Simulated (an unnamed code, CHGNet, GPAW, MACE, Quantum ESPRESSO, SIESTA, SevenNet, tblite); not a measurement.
## Codes compared on CsCl-type MgTl, displaced supercell (54 atoms)

How near do other programs and methods come to a plane-wave reference for CsCl-type MgTl, displaced supercell (54 atoms)? A plane-wave run serves as the reference.

Main program and level: unnamed code; Kohn-Sham DFT, PBE, PAW, plane waves.

The database entry behind the starting cell differs from later determinations by our own check (0.1 to 0.3 % short, probably kX units), so it need not match the best structure at ambient conditions.

**1. The structure**

The cell holds 54 atoms: 27 Mg and 27 Tl. Cell: a = 10.884 Å, b = 10.884 Å, c = 10.884 Å, α = 90.0°, β = 90.0°, γ = 90.0°. It derives from MgTl (CsCl-type), repeated 3×3×3. CsCl-type MgTl (a = 3.628 Å), 3 x 3 x 3 conventional cells; every coordinate displaced by a Gaussian of 0.05 Å. Then every atom was moved at random, 0.03 Å r.m.s. a Cartesian component.

**2. The reference run**

The PAW files are the set soft_2.

input.yaml

```yaml
crystal:
  lattice:
    - [10.884, 0.0, 0.0]
    - [0.0, 10.884, 0.0]
    - [0.0, 0.0, 10.884]
  atoms:
    - { symbol: Mg, position: [0.00055, 0.00123, 0.99534] }
    - { symbol: Tl, position: [0.16648, 0.15948, 0.16622] }
    - { symbol: Mg, position: [0.99965, 0.99845, 0.3359] }
    - { symbol: Tl, position: [0.16893, 0.16894, 0.49956] }
    [... 44 atom lines left out ...]
    - { symbol: Mg, position: [0.66598, 0.66504, 0.99507] }
    - { symbol: Tl, position: [0.82816, 0.83607, 0.17107] }
    - { symbol: Mg, position: [0.66979, 0.66369, 0.32759] }
    - { symbol: Tl, position: [0.83573, 0.83413, 0.49758] }
    - { symbol: Mg, position: [0.67057, 0.6671, 0.66688] }
    - { symbol: Tl, position: [0.83398, 0.83373, 0.83483] }
kpoints:
  mp_grid: { grid: [1, 1, 1] }
hamiltonian:
  xc: pbe
scf:
  occupations: { method: fermi_dirac, width: 0.05 }
output:
  forces: true
  eigenvalues: true
  populations: true
  stress: true
```

Started as:

```console
$ dft run input.yaml --threads 4 --pin off --max-ram 8192MiB --backend cpu --events-out ev --progress --plain --runs-dir out
```

The program printed:

```text
[...]
Pseudopotentials: kind: paw
Pseudopotential: Mg, paw, valence charge 10, recommended cutoff 420 eV (normal), Mg.paw
Pseudopotential: Tl, paw, valence charge 13, recommended cutoff 420 eV (normal), Tl.paw
[... 5 lines on functional and potentials left out ...]
Crystal: 54 atoms, lattice volume = 1289.334 Å³
Basis set: ecut = 420 eV, 25269 PW (Γ), exchange–correlation on 150×150×150 points (8 copies of the dense FFT grid, shifted against one another)
Bands: 373, of which v1, the nominal top of the filled ones, is band 311 counted from 1 (310 counted from 0)
Symmetry: 1 space group operations
Space group: P1 (ITA 1), of the structure as read, at distance tolerance 1.1e-4 Å
k-points: 1
[... 5 lines on functional and potentials left out ...]
Initial density: superposition of atomic densities (neutral atoms: chi_scale 0, normalization atom), corrected by the library's trained network
Initial wavefunctions: pseudopotential atomic-orbital guess
[...]
SCF iter   1: F=—  HF=-360933.268116 eV  |F-HF|=—  |Δ(HF+E_count)|=         —  Δρ=4.53e-3  dr2=5.44e-1  ethr=1.77e-3  ⟨swp⟩=5.0  Hψ=1454  notcnv=0  defer=24
preconditioner: auto → Kerker (q_TF=auto, 2.416 Å⁻¹)  [metal: Δε(μ)=0.055 eV  Ē_g=11.696 eV  σ=0.050 eV  W_gap=0.27  n_scr=304 (ndim 8)  ℏωp=20.8 eV  f_vac=0.000  D(μ)=63.59/eV (n_scr^D=586)]
[...]
SCF iter   7: F=—  HF=-360933.199821 eV  |F-HF|=—  |Δ(HF+E_count)|=   9.05e-7  Δρ=3.45e-6  dr2=1.64e-7  ethr=4.20e-10  ⟨swp⟩=2.0  Hψ=652  notcnv=0  defer=34
SCF iter   8: F=-360933.199821 eV  HF=-360933.199821 eV  |F-HF|=4.66e-9  |Δ(HF+E_count)|=   7.86e-9  Δρ=1.01e-6  dr2=1.54e-8  ethr=1.61e-11  ⟨swp⟩=12.0  Hψ=1805  notcnv=0
SCF 1 converged in 8 iterations: F = -360933.199821 eV  dr2 = 1.54e-8
[...]
SCF converged after 8 iterations
Free energy (F): -360933.199821 eV
Harris-Foulkes:  -360933.199821 eV  (|F-HF|=4.66e-9)
Internal energy: -360932.647249 eV  (E = F + TS)
E sigma→0 (E₀):  -360932.923535 eV
Entropy (-TS):   -0.552572 eV (-10.233 meV/atom)
Fermi energy:    8.880591 eV
--- Per-component energies (eV) ---
[...]
Σ components = -360933.199821   (vs F -360933.199821, Δ=0.00e0)
--- Forces (eV/Å), atoms counted from 1 ---
  atom   1  Mg    -0.08979729    -0.03091820     0.11331580
  atom   2  Tl    -0.05942623     0.02498677    -0.10964842
  atom   3  Mg    -0.10846548     0.13711458    -0.00457845
  atom   4  Tl     0.08634494    -0.04741825     0.00762394
[...]
atom  54  Tl     0.09376162    -0.15362848    -0.01659477
  max |Σ_I F_I| component: 9.18e-6 eV/Å
--- Stress (GPa, compression-positive) ---
        5.996415       0.004222      -0.059399
        0.004222       5.957284       0.200675
       -0.059399       0.200675       6.123303
  P = ⅓ Tr σ = 6.0257 GPa (60.257 kbar)
--- Band table (eV) ---
  k-point 0: bands = ["-67.0746", "-67.0678", "-67.0630", "-67.0519", [... 357 levels ...], "13.3870", "13.4104", "13.4223", "13.4508", "13.4595", "13.4736", "13.4863", "13.4933", "13.4971", "13.5114", "13.5200", "13.5295"]
--- Löwdin populations: 54 sites ---
  site symbol       q [e]
     0     Mg      8.6758
     1     Tl     14.1886
     2     Mg      8.6851
[...]
53     Tl     14.2445
  spilling = 0.005192 (of n_electrons = 621.000000)
```

It took 17 s on 4 threads of Arm Neoverse V1, shared host; peak memory 1.6 GiB.

The column dr2 measures how far the density is from self-consistency, as an energy; F and HF (Harris–Foulkes) agree once it is small.

The run gave:

- free energy: -360933.1998 eV
- free energy per atom: -6683.9481 eV/atom
- SCF cycles: 8
- pressure: 6.026 GPa
- r.m.s. force component: 0.1291 eV/Å
- longest force: 0.5555 eV/Å
- Fermi energy: 8.881 eV
- levels partly filled by over 2 per cent: 14
- spilling of the projection: 0.005192

Length of the force by element:

| element | coordination | atoms | mean length of the force (eV/Å) | spread | least | most |
| --- | --- | --- | --- | --- | --- | --- |
| Mg | all | 27 | 0.187 | 0.0957 | 0.0378 | 0.367 |
| Tl | all | 27 | 0.207 | 0.114 | 0.0366 | 0.555 |

The levels nearest the highest filled one (over half full), pooled over k-points and spins:

| level less the highest filled one (eV) | occupation |
| --- | --- |
| -0.438 | 2 |
| -0.429 | 2 |
| -0.399 | 2 |
| -0.384 | 2.00 |
| -0.360 | 2.00 |
| 0 | 1.16 |
| 0.038 | 0.783 |
| 0.0558 | 0.621 |
| 0.0669 | 0.531 |
| 0.0738 | 0.478 |
| 0.0955 | 0.339 |
| 0.106 | 0.282 |

The run ends at a pressure of 6.03 GPa, with forces up to 0.56 eV/Å.

**3. Structure statistics**

Density 7.95 g/cm³, 23.88 Å³ an atom.

Pair distribution functions g(r), in bins of 0.1 Å:

| r (Å) | total | Mg-Mg | Mg-Tl | Tl-Tl |
| --- | --- | --- | --- | --- |
| 2.85 | 0.00 | 0.00 | 0.00 | 0.00 |
| 2.95 | 0.80 | 0.00 | 1.59 | 0.00 |
| 3.05 | 3.31 | 0.00 | 6.63 | 0.00 |
| 3.15 | 8.03 | 0.00 | 16.10 | 0.00 |
| 3.25 | 3.16 | 0.00 | 6.18 | 0.26 |
| 3.35 | 0.19 | 0.00 | 0.38 | 0.00 |
| 3.45 | 0.23 | 0.23 | 0.00 | 0.71 |
| 3.55 | 2.77 | 6.19 | 0.00 | 4.87 |
| 3.65 | 4.49 | 9.08 | 0.00 | 8.89 |
| 3.75 | 1.06 | 1.82 | 0.00 | 2.42 |
| 3.85 | 0.05 | 0.00 | 0.00 | 0.19 |
| 3.95 | 0.00 | 0.00 | 0.00 | 0.00 |
| 4.05 | 0.00 | 0.00 | 0.00 | 0.00 |
| 4.15 | 0.00 | 0.00 | 0.00 | 0.00 |
| 4.25 | 0.00 | 0.00 | 0.00 | 0.00 |
| 4.35 | 0.00 | 0.00 | 0.00 | 0.00 |
| 4.45 | 0.00 | 0.00 | 0.00 | 0.00 |
| 4.55 | 0.00 | 0.00 | 0.00 | 0.00 |
| 4.65 | 0.00 | 0.00 | 0.00 | 0.00 |
| 4.75 | 0.00 | 0.00 | 0.00 | 0.00 |
| 4.85 | 0.03 | 0.00 | 0.00 | 0.12 |
| 4.95 | 0.26 | 0.23 | 0.00 | 0.80 |
| 5.05 | 2.61 | 4.94 | 0.00 | 5.50 |
| 5.15 | 4.39 | 10.10 | 0.00 | 7.44 |
| 5.25 | 1.31 | 1.96 | 0.00 | 3.28 |
| 5.35 | 0.07 | 0.10 | 0.00 | 0.20 |
| 5.45 | 0.00 | 0.00 | 0.00 | 0.00 |
| 5.55 | 0.00 | 0.00 | 0.00 | 0.00 |
| 5.65 | 0.00 | 0.00 | 0.00 | 0.00 |
| 5.75 | 0.06 | 0.00 | 0.13 | 0.00 |
| 5.85 | 0.71 | 0.00 | 1.43 | 0.00 |
| 5.95 | 4.34 | 0.00 | 8.68 | 0.00 |
| 6.05 | 5.99 | 0.00 | 11.90 | 0.08 |
| 6.15 | 1.83 | 0.74 | 2.80 | 0.96 |
| 6.25 | 2.11 | 4.10 | 0.22 | 3.89 |
| 6.35 | 1.15 | 2.59 | 0.00 | 2.03 |
| 6.45 | 0.24 | 0.27 | 0.00 | 0.68 |
| 6.55 | 0.02 | 0.00 | 0.00 | 0.07 |
| 6.65 | 0.00 | 0.00 | 0.00 | 0.00 |
| 6.75 | 0.00 | 0.00 | 0.00 | 0.00 |
| 6.85 | 0.00 | 0.00 | 0.00 | 0.00 |
| 6.95 | 0.00 | 0.00 | 0.00 | 0.00 |
| 7.05 | 0.04 | 0.06 | 0.00 | 0.11 |
| 7.15 | 0.38 | 0.66 | 0.00 | 0.88 |

Neighbours by pair of elements; one cutoff, the widest of the pairs' first minima of g(r), serves all pairs of this metal (cutoffs were set anew for this text, so counts can differ from the run's own analysis):

| pair A-B | cutoff (Å) | bonds | mean length (Å) | spread (Å) | shortest (Å) | B about A | A about B |
| --- | --- | --- | --- | --- | --- | --- | --- |
| Mg-Mg | 4.06 | 81 | 3.63 | 0.06 | 3.47 | 6 | 6 |
| Mg-Tl | 4.06 | 216 | 3.14 | 0.075 | 2.95 | 8 | 8 |
| Tl-Tl | 4.06 | 81 | 3.63 | 0.082 | 3.27 | 6 | 6 |

How many atoms have how many bonded neighbours:

| element | mean | 14 |
| --- | --- | --- |
| Mg | 14 | 27 |
| Tl | 14 | 27 |

**4. The ladder**

The programs:
- CHGNet: machine-learned potential, published weights.
- GPAW 26.7.0: PAW with atomic orbitals (LCAO), plane waves or a real-space grid of spacing h.
- MACE: machine-learned potential, published weights.
- Quantum ESPRESSO 7.5: plane waves; labels (QE) give functional, pseudopotential set and cutoffs of waves/density.
- SIESTA 5.4.2: numerical atomic orbitals, whose automatically made sets are far from complete, with PseudoDojo norm-conserving potentials that we converted to its format (checked against plane waves on the same files for H, C, O, Si, Ge and Ca alone); labels give functional, basis size, energy shift and mesh cutoff.
- SevenNet: machine-learned potential, published weights.
- tblite 0.8.0: extended tight binding, driven from Python.

All use the same cell and atoms; the electronic-structure runs use the same k-mesh, and an electronic temperature of 580 K (0.05 eV) where levels are smeared.

Differences are against the plane-wave reference, forces as r.m.s. over components; share is that over the reference's r.m.s. force, slope the least-squares factor from reference forces to these. Total energies of different programs have different zeros and aren't compared.

| run | Δ force, r.m.s. (meV/Å) | share (%) | slope | Δ pressure (GPa) | cores | CPU time | memory (GiB) |
| --- | --- | --- | --- | --- | --- | --- | --- |
| reference | - | - | - | - | 4 | 61 s | 1.6 |
| CHGNet r2SCAN potential | 114 | 88.0 | 0.127 | -5.78 | - | - | - |
| GPAW PBE, grid h 0.24 Å (coarse) | 25.0 | 19.4 | 0.943 | - | - | - | - |
| MACE MP-0b2 small potential | 55.6 | 43.1 | 0.755 | -4.43 | - | - | - |
| QE PBE, sssp-1.3.0-efficiency, 25/200 Ry (coarse) | 2.17 | 1.68 | 0.988 | -2.92 | - | - | - |
| QE PBE, sssp-1.3.0-efficiency, 45/360 Ry | 1.54 | 1.19 | 0.992 | -0.34 | - | - | - |
| SIESTA PBE, DZ, shift 0.01 Ry, mesh 500 Ry (coarse) | 87.9 | 68.1 | 1.536 | 3.63 | - | - | - |
| SIESTA PBE, DZP, shift 0.01 Ry, mesh 200 Ry | 51.0 | 39.5 | 1.194 | 2.21 | - | - | - |
| SIESTA PBE, DZP, shift 0.01 Ry, mesh 500 Ry | 33.5 | 25.9 | 1.177 | 2.10 | - | - | - |
| SIESTA PBE, SZ, shift 0.01 Ry, mesh 500 Ry (coarse) | 57.6 | 44.7 | 1.331 | 2.74 | - | - | - |
| SIESTA PBE, SZP, shift 0.01 Ry, mesh 500 Ry (coarse) | 43.5 | 33.7 | 1.245 | 2.31 | - | - | - |
| SevenNet l3i5 potential | 58.8 | 45.6 | 0.905 | -3.74 | - | - | - |
| tblite GFN1-xTB | 103 | 80.0 | 1.227 | 17.0 | - | - | - |

Rows marked coarse were listed beforehand as settings not expected to be converged; some can still land near the reference.

CPU time is summed over cores on a shared host, where runs went side by side, so it is rough.

Runs without a result: GPAW PBE, LCAO dzp, h 0.2 Å (cut off at its time limit); GPAW PBE, LCAO dzp, h 0.25 Å (cut off at its time limit); GPAW PBE, LCAO szp(dzp), h 0.2 Å (cut off at its time limit); GPAW PBE, LCAO dzp, h 0.2 Å, other mixer settings (cut off at its time limit).

Mean charges by element (e), by run and scheme:

| run | scheme | Mg | Tl |
| --- | --- | --- | --- |
| SIESTA PBE, DZP, shift 0.01 Ry, mesh 200 Ry | Hirshfeld | +0.09 | -0.09 |
| SIESTA PBE, DZP, shift 0.01 Ry, mesh 500 Ry | Hirshfeld | +0.09 | -0.09 |
| tblite GFN1-xTB | Mulliken | -0.19 | +0.19 |

Within one program, basis, potentials and functional, energies share a zero. Each run against its twin at the usual cutoff or grid and solver:

| run | twin | Δ energy (meV/atom) | Δ force, r.m.s. (meV/Å) |
| --- | --- | --- | --- |
| QE PBE, sssp-1.3.0-efficiency, 25/200 Ry | sssp-1.3.0-efficiency, 45/360 Ry | 101 | 0.914 |
| SIESTA PBE, DZP, shift 0.01 Ry, mesh 200 Ry | DZP, shift 0.01 Ry, mesh 500 Ry | -9.67 | 35.4 |

**5. Results**

| Property | Result |
| --- | --- |
| reference r.m.s. force component | 0.129 eV/Å |
| nearest in forces | QE PBE, sssp-1.3.0-efficiency, 45/360 Ry, 1.2 % |
| farthest in forces | CHGNet r2SCAN potential, 88 % |

In words: PBE on plane waves or a grid with other potentials, cutoffs or grids, coarse settings apart, differs from the reference by 1.2 % (QE PBE, sssp-1.3.0-efficiency, 45/360 Ry) of the r.m.s. force; this holds the reference's own error, so differences of a few per cent don't tell which side is nearer the exact PBE result (QE's 45 Ry are 612 eV, against the reference's 420 eV). The PBE runs in local orbitals, coarse settings apart, differ by 26 % (SIESTA PBE, DZP, shift 0.01 Ry, mesh 500 Ry) to 39 % (SIESTA PBE, DZP, shift 0.01 Ry, mesh 200 Ry); basis, grid and potentials can all enter. Tight binding differs by 80 % (tblite GFN1-xTB); it is another model, with fitted parameters of its own, and the xTB methods hold dispersion. Machine-learned potentials differ by 43 % (MACE MP-0b2 small potential) to 88 % (CHGNet r2SCAN potential); they were trained on other programs' data, some at another functional. The reference samples few k-points for this cell, and its sampling error, which other DFT runs on the same mesh share, can be part of so large a difference. Among those trained on PBE data the slope goes as low as 0.76. Runs with settings chosen to be coarse differ by 1.7 % (QE PBE, sssp-1.3.0-efficiency, 25/200 Ry) to 68 % (SIESTA PBE, DZ, shift 0.01 Ry, mesh 500 Ry), their programs' other errors included. tblite GFN1-xTB: at 80 %, too far off to be of use; its pressure misses by +17.0 GPa. SIESTA PBE, DZ, shift 0.01 Ry, mesh 500 Ry stiffens the forces by a factor of 1.54 while following their directions (correlation 0.965); the slopes of the 5 SIESTA runs lie between 1.18 and 1.54. In pressure, SIESTA PBE, DZ, shift 0.01 Ry, mesh 500 Ry misses by +3.6 GPa, at the same functional. Charges hang on model, scheme and program or settings: among these rows the mean for Mg runs from -0.19 to +0.09 e, even in sign. In the reference: 14 levels are partly filled, by over 2 % (at Γ alone), as in a metal. In the reference: first main peaks of g(r), for some of the pairs, lie near 3.63 Å (Mg-Mg), 3.14 Å (Mg-Tl) and 3.63 Å (Tl-Tl). Periodic xTB results under one method name differ between programs and library versions. The potentials hold different valence shells: 621 electrons in the reference, 405 in Quantum ESPRESSO with SSSP; this bears on differences. The electron count is odd in these runs, and they have no spin polarisation, so the unpaired electron is spread evenly over both spins. Machine-learned potentials mimic data converged in k, so the reference's own k-point error enters their differences. The reference's pressure of 6.0 GPa says that the cell would expand at this level of theory. The electron count is odd and the run has no spin polarisation, so levels at the top are partly filled by construction. The electronic-structure runs sample only Γ, in a cell whose shortest periodic width is 11 Å, which is coarse for a cell with partly filled levels. Spin–orbit coupling is left out, which matters for the levels of the heavy elements.

[Also dropped from logs without a mark: logging warnings of Python, and SIESTA's first energy breakdown and zero terms.]

[Logs are printed without paths, hosts, clocks, repeated set-up lines and the standing remarks that a program may print on its own settings, such as how far it seeks lower states.]

[Hosts, paths, dates, database ids (printed as entryN), source tags and the programs' standing remarks are cut or masked in the printed files.]
